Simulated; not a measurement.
# V3Si: convergence and level of theory in optics

Aim: to see which settings the spectrum of V3Si depends on, and what each costs.

Program: an electronic-structure code. Level of theory: DFT, PBE, plane-wave PAW, default files, scalar-relativistic, independent-particle optical response without local fields. Results are calculated unless marked as measured.

**1. Set-up**

Symmetry: Pm-3n, No. 223, cubic system. The conventional cell has a = 4.732 Å, b = 4.732 Å, c = 4.732 Å, α = 90.00°, β = 90.00°, γ = 90.00°. Nearest to V lie 2 V at 2.37 Å and 4 Si at 2.65 Å. Nearest to Si lie 12 V at 2.65 Å. Farther neighbours are not listed.

**2. Spectrum**

With the density converged, the vertical transitions are summed over the zone.

Input file input.yaml:

```yaml
crystal:
  lattice:
    - [4.732, 0.0, 0.0]
    - [0.0, 4.732, 0.0]
    - [0.0, 0.0, 4.732]
  atoms:
    - { symbol: V, position: [0.0, 0.5, 0.25] }
    - { symbol: V, position: [0.0, 0.5, 0.75] }
    - { symbol: V, position: [0.5, 0.25, 0.0] }
    - { symbol: V, position: [0.75, 0.0, 0.5] }
    - { symbol: V, position: [0.5, 0.75, 0.0] }
    - { symbol: V, position: [0.25, 0.0, 0.5] }
    - { symbol: Si, position: [0.5, 0.5, 0.5] }
    - { symbol: Si, position: [0.0, 0.0, 0.0] }
kpoints:
  mp_grid: { grid: [5, 5, 5] }
scf:
  occupations: { method: fermi_dirac, width: 0.05 }
hamiltonian:
  xc: pbe
  pseudopotentials: { kind: paw }
output:
  optics:
    e_range: [0, 14]
    de: 0.05
    sigma: 0.15
    drude_damping: 0.05
    nscf_kmesh: { grid: [6, 6, 6] }
    bands: { spectra_wanted_up_to: 14 }
```

The run is started by

```console
$ dft run input.yaml --threads 4 --pin off --max-ram 8192MiB --backend cpu --events-out ev --progress --plain --runs-dir out
```

Numbers of over 12 decimals in the logs are rounded to 6 here.

The log of the run:

```text
[...]
Crystal: 8 atoms, lattice volume = 105.958 Å³
Basis set: ecut = 420 eV, 2103 PW (Γ)
Bands: 52, of which v1, the nominal top of the filled ones, is band 43 counted from 1 (42 counted from 0)
[...]
Space group: Pm-3n (ITA 223), of the structure as read, at distance tolerance 4.7e-5 Å
k-points: 10 of 125
[...]
SCF 1 converged in 9 iterations: F = -18749.833196 eV  dr2 = 7.39e-13
[...]
SCF converged after 9 iterations
Free energy (F): -18749.833196 eV
[...]
Fermi energy:    15.439474 eV
[...]
(head of the table of spectra)
# intraband_term = drude
# n_periodic_directions = 3
# eps1_interband_at_0(xx yy zz xy xz yz) = 398.082512 398.082512 398.082512 -0.000000 -0.000000 0.000000
# eps1_interband_at_0_completed(xx yy zz) = 398.204099 398.204099 398.204099
# k_sum = mesh_cells
# eps2_relative_error = 0.0023
# drude_weight_relative_error = 0.0082
# eps1_interband_at_0_relative_error = 0.0097
# f_sum_interband_n_eff(xx yy zz) = 47.574518 47.574518 47.574518
# f_sum_interband_n_eff_momentum_only(xx yy zz) = 32.342152 32.342152 32.342152
# fermi_ev = 15.445308
# fermi_mp_grid = 6 6 6
# fermi_mp_shift = 0 0 0
# occupation_method = fermi_dirac
# smearing_width_ev = 5e-2
# drude_damping_ev = 5e-2
# drude_plasma_energy_squared_ev2(xx yy zz xy xz yz) = 11.070716 11.070716 11.070716 0.000000 0.000000 0.000000
# drude_plasma_energy_ev(xx yy zz) = 3.327269 3.327269 3.327269
# f_sum_intraband_n_eff(xx yy zz) = 0.850737 0.850737 0.850737
# f_sum_n_eff(xx yy zz) = 48.425255 48.425255 48.425255 of n_electrons = 86.000000
```

It took 2 min on 4 threads of AMD EPYC (Zen 3), shared host; peak memory 1.7 GiB; 5.6 min of CPU time.

Numbers from this step:

* main peak of the optical conductivity above 1 eV, first axis: 2.996 eV
* Drude plasma energy, first axis: 3.327 eV
* bands summed: 89
* spectra valid up to: 17.66 eV
* program's estimate of the k-sum error in Im epsilon: 0.23 %
* electrons in the f-sum: 48.43

The Im ε, any direction has structure finer than the step of the table below, so its rows give means over 0.25 eV, whole bins alone (the curve runs from 0.3 to 14 eV). Peaks (eV: height): 1.000: 56.9.

Table of Im ε, any direction by photon energy; means over each step:

| photon energy (eV) | Im ε, any direction |
| --- | --- |
| 0.50 | 81.5 |
| 0.75 | 49.7 |
| 1.00 | 54.8 |
| 1.25 | 43.0 |
| 1.50 | 37.5 |
| 1.75 | 35.1 |
| 2.00 | 30.0 |
| 2.25 | 28.1 |
| 2.50 | 26.5 |
| 2.75 | 24.2 |
| 3.00 | 22.4 |
| 3.25 | 18.6 |
| 3.50 | 14.7 |
| 3.75 | 11.7 |
| 4.00 | 9.88 |
| 4.25 | 9.51 |
| 4.50 | 9.27 |
| 4.75 | 9.06 |
| 5.00 | 8.83 |
| 5.25 | 8.44 |
| 5.50 | 8.67 |
| 5.75 | 8.53 |
| 6.00 | 7.94 |
| 6.25 | 7.15 |
| 6.50 | 8.06 |
| 6.75 | 8.03 |
| 7.00 | 6.10 |
| 7.25 | 5.61 |
| 7.50 | 5.74 |
| 7.75 | 5.14 |
| 8.00 | 5.12 |
| 8.25 | 5.16 |
| 8.50 | 4.96 |
| 8.75 | 4.62 |
| 9.00 | 3.89 |
| 9.25 | 4.22 |
| 9.50 | 4.63 |
| 9.75 | 4.17 |
| 10.00 | 3.95 |
| 10.25 | 3.87 |
| 10.50 | 3.76 |
| 10.75 | 3.54 |
| 11.00 | 3.07 |
| 11.25 | 2.61 |
| 11.50 | 2.42 |
| 11.75 | 2.04 |
| 12.00 | 1.64 |
| 12.25 | 1.46 |
| 12.50 | 1.36 |
| 12.75 | 1.29 |
| 13.00 | 1.28 |
| 13.25 | 1.32 |
| 13.50 | 1.30 |
| 13.75 | 1.13 |

**3. Functional LDA**

The cell stays as it is, so only the potential changes with the functional.

This step: DFT, LDA, plane-wave PAW, default files, scalar-relativistic, independent-particle optical response without local fields.

input.yaml: that of step 2 with these lines changed.

```diff
@@ -19,3 +19,3 @@
 hamiltonian:
-  xc: pbe
+  xc: lda
   pseudopotentials: { kind: paw }
```

The log of the run:

```text
[...]
Crystal: 8 atoms, lattice volume = 105.958 Å³
Basis set: ecut = 420 eV, 2103 PW (Γ)
Bands: 52, of which v1, the nominal top of the filled ones, is band 43 counted from 1 (42 counted from 0)
[...]
k-points: 10 of 125
[...]
SCF 1 converged in 9 iterations: F = -18383.773721 eV  dr2 = 3.92e-12
[...]
SCF converged after 9 iterations
Free energy (F): -18383.773721 eV
[...]
Fermi energy:    15.118619 eV
[...]
(head of the table of spectra)
# intraband_term = drude
# n_periodic_directions = 3
[...]
# eps1_interband_at_0_completed(xx yy zz) = 420.573128 420.573128 420.573128
# k_sum = mesh_cells
# eps2_relative_error = 0.0023
# drude_weight_relative_error = 0.0059
# eps1_interband_at_0_relative_error = 0.0109
# f_sum_interband_n_eff(xx yy zz) = 47.345716 47.345716 47.345716
# f_sum_interband_n_eff_momentum_only(xx yy zz) = 32.362000 32.362000 32.362000
# fermi_ev = 15.124717
# fermi_mp_grid = 6 6 6
# fermi_mp_shift = 0 0 0
# occupation_method = fermi_dirac
# smearing_width_ev = 5e-2
# drude_damping_ev = 5e-2
[...]
# drude_plasma_energy_ev(xx yy zz) = 3.319590 3.319590 3.319590
# f_sum_intraband_n_eff(xx yy zz) = 0.846815 0.846815 0.846815
# f_sum_n_eff(xx yy zz) = 48.192531 48.192531 48.192531 of n_electrons = 86.000000
```

It took 2 min on 4 threads; peak memory 1.6 GiB.

Numbers from this step:

* main peak of the optical conductivity above 1 eV, first axis: 2.957 eV
* Drude plasma energy, first axis: 3.320 eV
* spectra valid up to: 17.71 eV
* electrons in the f-sum: 48.19

The Im ε has structure finer than the step of the table below, so its rows give means over 0.5 eV, whole bins alone (the curve runs from 0.3 to 14 eV). Peaks (eV: height): base run 1.00: 56.9; functional LDA 1.00: 58.8.

The runs together. Table of Im ε by photon energy; means over each step:

| photon energy (eV) | base run | functional LDA |
| --- | --- | --- |
| 1.0 | 51.4 | 52.5 |
| 1.5 | 37.7 | 38.0 |
| 2.0 | 30.5 | 30.7 |
| 2.5 | 26.4 | 26.9 |
| 3.0 | 22.1 | 22.5 |
| 3.5 | 14.8 | 14.8 |
| 4.0 | 10.0 | 10.1 |
| 4.5 | 9.28 | 9.65 |
| 5.0 | 8.81 | 9.01 |
| 5.5 | 8.60 | 8.67 |
| 6.0 | 7.86 | 7.77 |
| 6.5 | 7.91 | 7.99 |
| 7.0 | 6.34 | 6.22 |
| 7.5 | 5.63 | 5.47 |
| 8.0 | 5.10 | 4.95 |
| 8.5 | 4.97 | 4.76 |
| 9.0 | 4.06 | 3.80 |
| 9.5 | 4.49 | 4.40 |
| 10.0 | 3.96 | 3.84 |
| 10.5 | 3.75 | 3.66 |
| 11.0 | 3.07 | 2.99 |
| 11.5 | 2.38 | 2.36 |
| 12.0 | 1.67 | 1.69 |
| 12.5 | 1.36 | 1.36 |
| 13.0 | 1.29 | 1.27 |
| 13.5 | 1.28 | 1.26 |

The conductivity's main peak above 1 eV goes from 3.00 to 2.96 eV and the Drude plasma energy along the first axis goes from 3.33 to 3.32 eV, at about the same cost.

**4. Results**

| Quantity | Value |
| --- | --- |
| main peak of the optical conductivity above 1 eV, first axis | 3.00 eV |
| Drude plasma energy, first axis | 3.33 eV |

The Drude plasma energy along the first axis changes by under 1 % in “functional LDA”. Along x the bare Drude plasma energy is 3.3 eV; Re ε first rises through zero at 0.70 eV, far lower, because interband transitions screen the carriers. Im ε is 48 there, so the loss peak at that energy is weak. In the base run ε includes the program's bounded estimate of what the bands above those summed add. The carriers' damping of 0.05 eV is typed, not computed; at 0.8 eV the carriers give 2 % of Im ε along the first axis; the rest comes from the sum over bands, which at low energy also holds close bands and the noise of the mesh. The run has no spin polarisation. A start with parallel moments lost them; other magnetic orders weren't tried. The Fermi-Dirac width of 0.05 eV acts as an electron temperature of 580 K in the carriers' term.

[Logs are printed without paths, hosts, clocks, repeated set-up lines and the standing remarks that a program may print on its own settings, such as how far it seeks lower states.]

[Hosts, paths, dates, database ids (printed as entryN), source tags and the programs' standing remarks are cut or masked in the printed files.]
